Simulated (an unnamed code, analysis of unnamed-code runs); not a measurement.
# V_Ti in K2TiF6 (P-3m1), charge −1, part 2 of 2

How does the lattice of K2TiF6 (P-3m1) respond to V_Ti at charge −1, and which states lie at the filling edge? The model is a cell of 54 host atoms with 1 Ti taken out.

unnamed code; plane-wave PAW DFT, r2SCAN; relaxation and single points of a defect supercell at fixed charge in a uniform background.

So far: Set-up; Relaxation, r2SCAN.

## (2) Relaxation, r2SCAN (continued)

Level of this step: plane-wave PAW DFT, r2SCAN; relaxation of all atoms of a defect supercell at fixed charge in a uniform background; PAW set soft_1 (unnamed code).

The steps of the relaxation:

| step | energy less that of the first step (eV) | largest force component (eV/Å) |
| --- | --- | --- |
| 1 | 0.0000 | 2.3882 |
| 2 | -1.1768 | 1.3893 |
| 3 | -1.6281 | 0.4304 |
| 4 | -1.8919 | 0.5815 |
| 5 | -2.1393 | 0.6655 |
| 6 | -2.2502 | 0.1853 |
| 7 | -2.2694 | 0.1215 |
| 8 | -2.2861 | 0.1325 |
| 9 | -2.2896 | 0.0143 |
| 10 | -2.2896 | 0.0143 |
| 11 | -2.2899 | 0.0029 |

The atoms that moved most (Å, from the sites as typed, ahead of the random displacement, the mean shift of all atoms taken out):

| atom | dx | dy | dz | length |
| --- | --- | --- | --- | --- |
| K3 | 0.035 | -0.723 | 0.393 | 0.823 |
| K31 | 0.035 | 0.720 | -0.390 | 0.820 |
| F16 | 0.431 | 0.214 | -0.247 | 0.541 |
| F46 | 0.427 | -0.211 | 0.252 | 0.539 |
| F52 | 0.115 | 0.408 | 0.322 | 0.533 |
| F14 | -0.416 | -0.114 | 0.312 | 0.532 |
| F48 | -0.416 | 0.112 | -0.311 | 0.531 |
| F11 | 0.122 | -0.407 | -0.315 | 0.529 |

The largest force component ends at 0.0029 eV/Å, within the tolerance of 0.01 eV/Å. The energy fell by 2.29 eV, counted from the randomly displaced start.

The atoms nearest to the centre after the run:

| atom | distance (Å) |
| --- | --- |
| F46 | 1.913 |
| F16 | 1.916 |
| F48 | 2.020 |
| F14 | 2.021 |
| F52 | 2.034 |
| F11 | 2.040 |
| K3 | 2.753 |
| K31 | 2.756 |

Among the atoms that came to bonding distance: F14–F48 1.98 Å (from 2.60).

## (3) Single point

This run also reports how far each state near the gap is spread, and the spin density at the nuclei.

Input file qm1_M3.point/input.yaml:

```yaml
crystal:
  checkpoint: "../qm1_M3.relax_smeared.run"
  host: checkpoint
total_charge: -1
basis:
  ecutwfc: 500
  xc_grid: 2
hamiltonian:
  xc: r2scan
  pseudopotentials: { kind: paw, paw: { folder: soft_1 } }
kpoints:
  mp_grid: { grid: [1, 1, 1] }
magnetization:
  spin_polarized: true
  initial_magnetization: 3
  spin_locking: { lock_magnetization: hard }
scf:
  occupations: { method: fermi_dirac, width: 0.01 }
  max_iter: 100
output:
  forces: true
  eigenvalues: true
  charged_corrections:
    epsilon: [2.35, 2.35, 2.3]
    static_epsilon: [9.48, 9.48, 10.72]
    defect_position: [0.333333, 0.666667, 0.5]
  eigenstates: { localisation: true }
  populations: true
  efg: {}
  band_densities: [{ bands: [v1, v1] }, { bands: [c1, c1] }]
  write_density: true
  write_potential: true
  volumetric_format: npy
  elf: true
checkpoint:
  read: "../qm1_M3.relax_smeared.run"
  write: "../qm1_M3.point.run"
  compress: false
  write_wavefunctions: false
  write_every: 100000
```

Launch:

```sh
dft run input.yaml --threads 4 --pin off --max-ram 11304MiB --backend cpu --events-out ev --progress --plain --runs-dir out
```

Numbers of over 12 decimals in the logs are rounded to 6 here.

The log of the run:

```text
[...]
crystal.checkpoint: the structure is that of <dir>, a `relax` run, at its step 11: its result, under r2scan at a charge of -1 e; 53 atoms read, 0 with a starting moment; crystal.structure_sha256 for this input is
[...]
Crystal: 53 atoms, lattice volume = 777.746 Å³
Basis set: ecut = 500 eV, 19761 PW (Γ), exchange–correlation on 150×150×144 points (8 copies of the dense FFT grid, shifted against one another)
Bands: 265, of which v1, the nominal top of the filled ones, is band 211 counted from 1 (210 counted from 0)
Symmetry: 1 space group operations
[...]
k-points: 1
[...]
Stability of the state it starts from, as read at its close in the collinear treatment: not read, because the mixer in use, unlike msr1, does not test its closes by its own steps (another_mixer); its run was given moments
Starting moments: Σ|m| = 3 μB on 53 of 53 sites; this step starts from the density that it was given
[...]
SCF iter   1: F=—  HF=-60246.135325 eV  |F-HF|=—  |Δ(HF+E_count)|=         —  Δρ=1.30e-6 (↑1.18e-6 ↓1.30e-6)  dr2=5.96e-8  dr2_τ=5.07e-10  dr2_m=3.30e-10  M=3.000 μB ∫|m|=3.284 μB  β_m=1.20  ethr=4.48e-11  ⟨swp⟩=3.5  Hψ=1352  notcnv=0
[...]
SCF iter   2: F=-60246.135325 eV  HF=-60246.135325 eV  |F-HF|=2.57e-9  |Δ(HF+E_count)|=   7.69e-9  Δρ=6.67e-7 (↑6.48e-7 ↓6.67e-7)  dr2=1.38e-8  dr2_τ=2.24e-10  dr2_m=1.07e-10  M=3.000 μB ∫|m|=3.284 μB  ethr=1.42e-11  ⟨swp⟩=6.0  Hψ=2303  notcnv=0
SCF 1 converged in 2 iterations: F = -60246.135325 eV  dr2 = 1.38e-8
[...]
this state was not tested for a lower state beside it, because the mixer in use, unlike msr1, does not test its closes by its own steps (another_mixer; see scf.mixing.algorithm and scf.lower_state_search)
SCF converged after 2 iterations
Magnetization: 3.0000 μB (212.0000 up, 209.0000 down)
Absolute magnetization: 3.2911 μB (∫|ρ↑−ρ↓|, with the PAW one-centre terms)
[...]
Per-site moments (μB) at R_I (Å): [(-0.00156805, 1.068608), (-0.00182721, 1.041391), (0.0016297, 1.080299), [... 50 left out ...]
Free energy (F): -60246.135325 eV
[...]
Internal energy: -60246.135325 eV  (E = F + TS)
E sigma→0 (E₀):  -60246.135325 eV
Fermi energy:    2.842400 (↑ 3.724572, ↓ 2.842400) eV
[...]
--- Forces (eV/Å), atoms counted from 1 ---
  atom   1  K      0.00137319     0.00158213     0.00129029
  atom   2  K     -0.00075750     0.00262314     0.00205713
  atom   3  K      0.00116486    -0.00001613     0.00041929
  [... 7 atoms left out ...]
  atom  11  F     -0.00060956    -0.00035444    -0.00051163
  [... 2 atoms left out ...]
  atom  14  F     -0.00021895     0.00051006    -0.00030756
  [... 1 atom left out ...]
  atom  16  F     -0.00025642    -0.00160086    -0.00182211
  [... 14 atoms left out ...]
  atom  31  K      0.00176704     0.00135365    -0.00039152
  atom  32  K      0.00106521    -0.00175526    -0.00172542
  [... 13 atoms left out ...]
  atom  46  F      0.00102929     0.00149233     0.00058036
  [... 1 atom left out ...]
  atom  48  F     -0.00154676    -0.00008520     0.00049669
  [... 3 atoms left out ...]
  atom  52  F      0.00061294    -0.00079961    -0.00047220
  [... 1 atom left out ...]
  max |Σ_I F_I| component: 1.17e-3 eV/Å
--- PAW observables at the nuclei: V_zz in 10²¹ V/m², potentials from the cell's mean, atoms counted from 1 ---
  atom   1  K  V_zz =    -2.250515   η = 0.5559   by run symmetry: allowed
            electrostatic potential = -2064.289299 V   contact ρ = 35041.390565 e/Å³   contact ρ_s (e/Å³): all electrons -0.048972, valence -0.048373
  [... 2 lines on atoms farther from the defect left out ...]
  atom   3  K  V_zz =    +0.922946   η = 0.9373   by run symmetry: allowed
[...]
atom  11  F  V_zz =   +26.459698   η = 0.0663   by run symmetry: allowed
[...]
atom  14  F  V_zz =   +26.602208   η = 0.1013   by run symmetry: allowed
[...]
atom  16  F  V_zz =   +27.047239   η = 0.0389   by run symmetry: allowed
[...]
atom  31  K  V_zz =    +0.918362   η = 0.9410   by run symmetry: allowed
[...]
atom  32  K  V_zz =    -2.262154   η = 0.5490   by run symmetry: allowed
[...]
atom  46  F  V_zz =   +26.998362   η = 0.0395   by run symmetry: allowed
[...]
atom  48  F  V_zz =   +26.592770   η = 0.1015   by run symmetry: allowed
[...]
atom  52  F  V_zz =   +26.515858   η = 0.0672   by run symmetry: allowed
[...]
F Makov-Payne    = n/a  (the rows are of the electrons' constant alone; dft place-levels tells what screens the charge)
[...]
--- Band table (eV) ---
[...]
--- Löwdin populations: 53 sites ---
  site symbol       q [e]    m [muB]
     0      K      8.1498    -0.0018
     1      K      8.1514    -0.0018
     2      K      8.1430     0.0009
  [... 7 atoms left out ...]
    10      F      7.4170     0.4960
  [... 2 atoms left out ...]
    13      F      7.4128     0.5016
  [... 1 atom left out ...]
    15      F      7.4070     0.5071
  [... 14 atoms left out ...]
    30      K      8.1430     0.0009
    31      K      8.1498    -0.0018
  [... 13 atoms left out ...]
    45      F      7.4076     0.5063
  [... 1 atom left out ...]
    47      F      7.4129     0.5015
  [... 3 atoms left out ...]
    51      F      7.4164     0.4967
  [... 1 atom left out ...]
  spilling = 0.002661 (of n_electrons = 421.000000)
--- Band densities, each state counted as filled ---
  window                                       electrons  max residual (eV)  cut levels
  bands: [v1, v1]                    1.000000 + 1.000000             1.9e-5           0
  bands: [c1, c1]                    1.000000 + 1.000000             2.0e-5           0
```

Elapsed: 25 s, on 4 threads of Arm Neoverse V1, shared host; peak memory 1.9 GiB; 94 s of CPU time.

States next to the filling edge at the first k-point, on the run's own zero (eigenstates.tsv). The participation number counts the atoms that a state is spread over, of 53; bands count from 0.

| spin | band | energy (eV) | occupation | participation | largest share on | share |
| --- | --- | --- | --- | --- | --- | --- |
| down | 203 | 1.390 | 1.00 | 4.4 | F46 | 0.32 |
| down | 204 | 1.549 | 1.00 | 3.2 | F48 | 0.39 |
| down | 205 | 1.613 | 1.00 | 4.6 | F46 | 0.29 |
| down | 206 | 1.647 | 1.00 | 5.4 | F16 | 0.24 |
| down | 207 | 1.784 | 1.00 | 4.2 | F16 | 0.29 |
| down | 208 | 1.825 | 1.00 | 3.3 | F52 | 0.38 |
| down | 209 | 3.860 | 0.00 | 2.2 | F14 | 0.48 |
| down | 210 | 4.043 | 0.00 | 4.3 | F46 | 0.25 |
| down | 211 | 4.051 | 0.00 | 4.3 | F16 | 0.25 |
| down | 212 | 6.078 | 0.00 | 4.6 | Ti35 | 0.37 |
| down | 213 | 6.103 | 0.00 | 2.2 | Ti35 | 0.67 |
| up | 206 | 1.143 | 1.00 | 4.8 | F46 | 0.25 |
| up | 207 | 1.175 | 1.00 | 5.1 | F52 | 0.23 |
| up | 208 | 1.193 | 1.00 | 4.8 | F16 | 0.25 |
| up | 209 | 1.200 | 1.00 | 5.3 | F16 | 0.24 |
| up | 210 | 1.308 | 1.00 | 4.2 | F16 | 0.29 |
| up | 211 | 1.373 | 1.00 | 3.5 | F52 | 0.37 |
| up | 212 | 6.078 | 0.00 | 4.6 | Ti35 | 0.37 |
| up | 213 | 6.102 | 0.00 | 2.1 | Ti35 | 0.68 |
| up | 214 | 6.119 | 0.00 | 3.2 | Ti7 | 0.50 |
| up | 215 | 6.126 | 0.00 | 4.7 | Ti9 | 0.32 |
| up | 216 | 6.128 | 0.00 | 2.7 | Ti7 | 0.59 |

Under r2SCAN at the zone centre alone, the highest filled state is spin down, spread over 3 of 53 atoms, and the lowest empty one, 2.03 eV above it, is spin down, spread over 2 of 53 atoms.

Valence electrons by atom (Löwdin), nearest atoms first, with the excess over far atoms of the same element, which can also hold differences between inequivalent host sites (the log counts sites from 0):

| atom | distance from the centre (Å) | electrons | excess |
| --- | --- | --- | --- |
| F46 | 1.91 | 7.408 | -0.132 |
| F16 | 1.92 | 7.407 | -0.133 |
| F48 | 2.02 | 7.413 | -0.127 |
| F14 | 2.02 | 7.413 | -0.127 |
| F52 | 2.03 | 7.416 | -0.124 |
| F11 | 2.04 | 7.417 | -0.123 |
| K3 | 2.75 | 8.143 | -0.008 |
| K31 | 2.76 | 8.143 | -0.008 |

The largest moments in the atoms' spheres: F16 0.48, F46 0.48, F14 0.48, F48 0.48, F52 0.47, F11 0.47 μB.

Contact couplings A = (2/3) μ0 ge μB gN μN ρs / (2S h), for each element's most abundant magnetic isotope:

| atom | isotope | distance from the centre (Å) | contact spin density (e/Å³) | A (MHz) |
| --- | --- | --- | --- | --- |
| F46 | 19F | 1.91 | 1.08 | 225.2 |
| F16 | 19F | 1.92 | 1.08 | 224.9 |
| F52 | 19F | 2.03 | 1.08 | 223.5 |
| F11 | 19F | 2.04 | 1.07 | 223.2 |
| F48 | 19F | 2.02 | 1.07 | 221.8 |
| F14 | 19F | 2.02 | 1.07 | 221.8 |
| F37 | 19F | 4.16 | -0.0152 | -3.2 |
| F26 | 19F | 4.16 | -0.0151 | -3.1 |
| F47 | 19F | 4.55 | 0.00717 | 1.5 |
| F17 | 19F | 4.55 | 0.00714 | 1.5 |

Spin density in the ac plane at fractional y = 0.667, through the centre, with atoms of K and Ti and F within 0.45 Å of it.

Values in units of 1e-1 e/Å³, 13 rows by 16 columns, each cell a mean:
```
 0.0  0.0  0.0  0.0  0.0  0.0  0.0  0.0  0.0  0.0  0.0  0.0  0.0  0.0  0.0  0.0
 0.0  0.0  0.0  0.0  0.0  0.0  0.0  0.0  0.0  0.0  0.0  0.0  0.0  0.0  0.0  0.0
 0.0  0.0  0.0  0.0  0.0  0.0  0.0  0.0  0.0  0.0  0.0  0.0  0.0  0.0  0.0  0.0
 0.0  0.1  0.1  0.0  0.0  0.0 -0.1 -0.1  0.0  0.0  0.0  0.0  0.0  0.0  0.0  0.0
 0.1  1.0  2.7  0.1  0.0  0.0 -0.1 -0.1 -0.1  0.0  0.0  0.0  0.0  0.0  0.0  0.0
 0.0  0.8  3.2  0.3  0.0  0.0  0.0 -0.1  0.0  0.0  0.0  0.0  0.0  0.0  0.0  0.0
 0.0  0.0  0.2  0.1  0.0  0.0  0.0  0.0  0.0  0.0  0.0  0.0  0.0  0.0  0.0  0.0
 0.0  0.0  0.0  0.0  0.0  0.0  0.0  0.1  0.7  0.2  0.0  0.0  0.0  0.0  0.0  0.0
 0.0  0.0  0.0  0.0  0.0  0.0  0.2  0.6  2.6  0.3  0.0  0.0  0.0  0.0  0.0  0.0
 0.0  0.0  0.0  0.0  0.0  0.0  0.0  0.0  0.1  0.1  0.0  0.0  0.0  0.0  0.0  0.0
 0.0  0.0  0.0  0.0  0.0  0.0  0.0  0.0  0.0  0.0  0.0  0.0  0.0  0.0  0.0  0.0
 0.0  0.0  0.0  0.0  0.0  0.0  0.0  0.0  0.0  0.0  0.0  0.0  0.0  0.0  0.0  0.0
 0.0  0.0  0.0  0.0  0.0  0.0  0.0  0.0  0.0  0.0  0.0  0.0  0.0  0.0  0.0  0.0
```
Columns run along a (9.9 Å), rows up along c (9.2 Å). Atoms in or near the plane, at fractional coordinates: K at (0.00, 0.34), K at (0.66, 0.15), Ti at (0.33, 0.00), F at (0.46, 0.35), F at (0.16, 0.11), K at (0.00, 0.85), K at (0.67, 0.65), F at (0.51, 0.91), F at (0.16, 0.58).

Valence density in the ac plane at fractional y = 0.667, through the centre, with atoms of K and Ti and F within 0.45 Å of it. It is the smooth field of the valence electrons, not physical close to the nuclei.

Values in units of 1e0 e/Å³, 13 rows by 16 columns, each cell a mean:
```
0.7 0.2 0.1 0.2 2.0 5.3 1.7 3.0 4.7 0.5 0.0 0.0 0.0 0.0 0.1 0.5
3.4 1.0 0.1 0.1 0.2 0.2 0.3 2.7 4.3 0.5 0.0 0.0 0.0 0.0 0.4 2.8
2.7 0.7 0.1 0.1 0.1 0.0 0.0 0.2 0.2 0.1 0.1 0.1 0.0 0.0 0.3 2.2
0.3 0.1 0.1 0.0 0.0 0.0 0.1 0.1 0.1 0.3 1.6 1.6 0.3 0.0 0.0 0.2
0.1 0.5 1.6 0.5 0.0 0.0 0.2 0.3 0.1 0.8 3.5 3.5 0.8 0.0 0.0 0.0
0.1 1.4 5.5 1.5 0.1 0.0 0.1 0.1 0.1 0.2 1.2 1.2 0.2 0.0 0.0 0.0
0.1 0.3 0.6 0.2 0.0 0.0 0.0 0.1 0.1 0.0 0.1 0.1 0.0 0.0 0.0 0.1
2.0 0.5 0.1 0.0 0.0 0.0 0.2 1.3 0.8 0.1 0.0 0.0 0.0 0.0 0.2 1.5
3.8 1.2 0.1 0.0 0.0 0.0 0.4 3.2 1.8 0.1 0.0 0.0 0.0 0.0 0.4 3.0
1.2 0.3 0.1 0.0 0.0 0.0 0.1 0.4 0.3 0.2 0.5 0.4 0.1 0.0 0.1 0.9
0.1 0.3 1.6 1.1 0.1 0.0 0.1 0.0 0.1 1.0 3.3 2.6 0.4 0.0 0.0 0.0
0.0 0.8 7.7 5.0 0.6 0.6 0.2 0.1 0.1 0.8 2.9 2.3 0.4 0.0 0.0 0.0
0.0 0.2 1.3 1.1 3.1 7.7 2.2 0.3 0.2 0.2 0.3 0.3 0.1 0.0 0.0 0.0
```
Columns run along a (9.9 Å), rows up along c (9.2 Å). Atoms in or near the plane, at fractional coordinates: K at (0.00, 0.34), K at (0.66, 0.15), Ti at (0.33, 0.00), F at (0.46, 0.35), F at (0.16, 0.11), K at (0.00, 0.85), K at (0.67, 0.65), F at (0.51, 0.91), F at (0.16, 0.58).

ELF of down spins in the ac plane at fractional y = 0.667, through the centre, with atoms of K and Ti and F within 0.45 Å of it. It is the smooth field of the valence electrons, not physical close to the nuclei.

Values, 13 rows by 16 columns, each cell a mean:
```
0.63 0.24 0.05 0.05 0.40 0.66 0.39 0.68 0.76 0.54 0.04 0.01 0.01 0.01 0.17 0.59
0.78 0.71 0.07 0.09 0.09 0.08 0.26 0.75 0.77 0.54 0.04 0.01 0.01 0.02 0.55 0.83
0.83 0.67 0.06 0.05 0.06 0.02 0.04 0.21 0.29 0.10 0.15 0.13 0.02 0.01 0.50 0.84
0.38 0.12 0.08 0.07 0.01 0.02 0.09 0.11 0.03 0.36 0.82 0.81 0.47 0.03 0.06 0.32
0.05 0.34 0.58 0.62 0.12 0.04 0.23 0.31 0.08 0.56 0.78 0.78 0.70 0.06 0.01 0.01
0.19 0.77 0.80 0.77 0.19 0.02 0.09 0.11 0.04 0.33 0.80 0.78 0.40 0.02 0.01 0.01
0.17 0.32 0.52 0.28 0.03 0.01 0.03 0.13 0.12 0.03 0.13 0.10 0.02 0.00 0.03 0.18
0.82 0.48 0.04 0.02 0.01 0.02 0.32 0.78 0.64 0.13 0.01 0.01 0.01 0.01 0.37 0.82
0.74 0.78 0.11 0.01 0.02 0.04 0.45 0.84 0.64 0.13 0.01 0.01 0.01 0.02 0.58 0.82
0.76 0.37 0.08 0.08 0.01 0.01 0.15 0.52 0.36 0.18 0.55 0.49 0.13 0.01 0.26 0.71
0.06 0.30 0.70 0.66 0.21 0.03 0.04 0.02 0.07 0.71 0.79 0.83 0.55 0.02 0.01 0.04
0.05 0.63 0.71 0.72 0.31 0.20 0.08 0.03 0.06 0.67 0.81 0.84 0.49 0.02 0.01 0.01
0.02 0.32 0.66 0.45 0.52 0.70 0.44 0.21 0.33 0.16 0.42 0.40 0.09 0.01 0.01 0.01
```
Columns run along a (9.9 Å), rows up along c (9.2 Å). Atoms in or near the plane, at fractional coordinates: K at (0.00, 0.34), K at (0.66, 0.15), Ti at (0.33, 0.00), F at (0.46, 0.35), F at (0.16, 0.11), K at (0.00, 0.85), K at (0.67, 0.65), F at (0.51, 0.91), F at (0.16, 0.58).

From the caveats of place-levels on the r2SCAN run of this state at the zone centre alone, each cut to its opening words:

- charge −1 (3 μB): its only k-point is the zone centre, where a defect's energies can be off by tenths of an eV or more
- charge −1 (3 μB): flagged: stability check not made

## (4) What came out

| Item | Value |
| --- | --- |
| charge | −1 |
| total moment | 3.00 μB, locked in the input |
| energy gained in the first finished relaxation of this state as set up | 2.29 eV, from the randomly displaced start |
| largest displacement from the ideal sites | 0.82 Å |
| atoms nearest to the centre | F 1.91, F 1.92, F 2.02, F 2.02, F 2.03, F 2.04 Å |
| correction by place-levels, image charge and alignment (r2SCAN) | 0.71 eV |
| highest filled state at the first k-point | spin down, spread over 3 of 53 atoms |
| lowest empty state at the first k-point | 2.03 eV above it, spin down, spread over 2 of 53 atoms |
| largest moment in an atom's sphere | 0.48 μB on F16; 5 others come within a tenth of that |
| largest contact hyperfine coupling | 225 MHz (19F, F46) |

**Reading.** At charge −1 the cell relaxes by 2.29 eV from its start (a figure that depends in part on that start) in its first finished relaxation; after the last one (r2SCAN) atoms stand up to 0.82 Å from the ideal sites; at the first k-point the highest filled state is spread over 3 of 53 atoms and the lowest empty one lies 2.03 eV above it. place-levels (r2SCAN) holds charge −1 at 1 μB (lowest) and 3 μB (0.00 eV over the lowest), and puts (0/−1) at 1.73 eV above the valence top, with a gap of 5.47 eV. The energy fell by 2.290 eV from the randomly displaced start; against the sites as typed, K3 ends farthest off, by 0.82 Å, once the mean shift is taken out. What this leaves open: sampling at the zone centre alone can move energies of charged and open-shell states by tenths of an eV or more in cells of this size; r2SCAN makes the gap too small and tends to spread out bound carriers.

[Logs are printed without paths, hosts, clocks, repeated set-up lines and the standing remarks that a program may print on its own settings, such as how far it seeks lower states.]

[Hosts, paths, dates, database ids (printed as entryN), source tags and the programs' standing remarks are cut or masked in the printed files.]

[A defect's name tells the site on which it was built; relaxed atoms can leave that site.]

[For some hosts the program warned that the k-mesh of the response run may be too coarse for force constants and the static dielectric constant; such warnings are not shown here.]
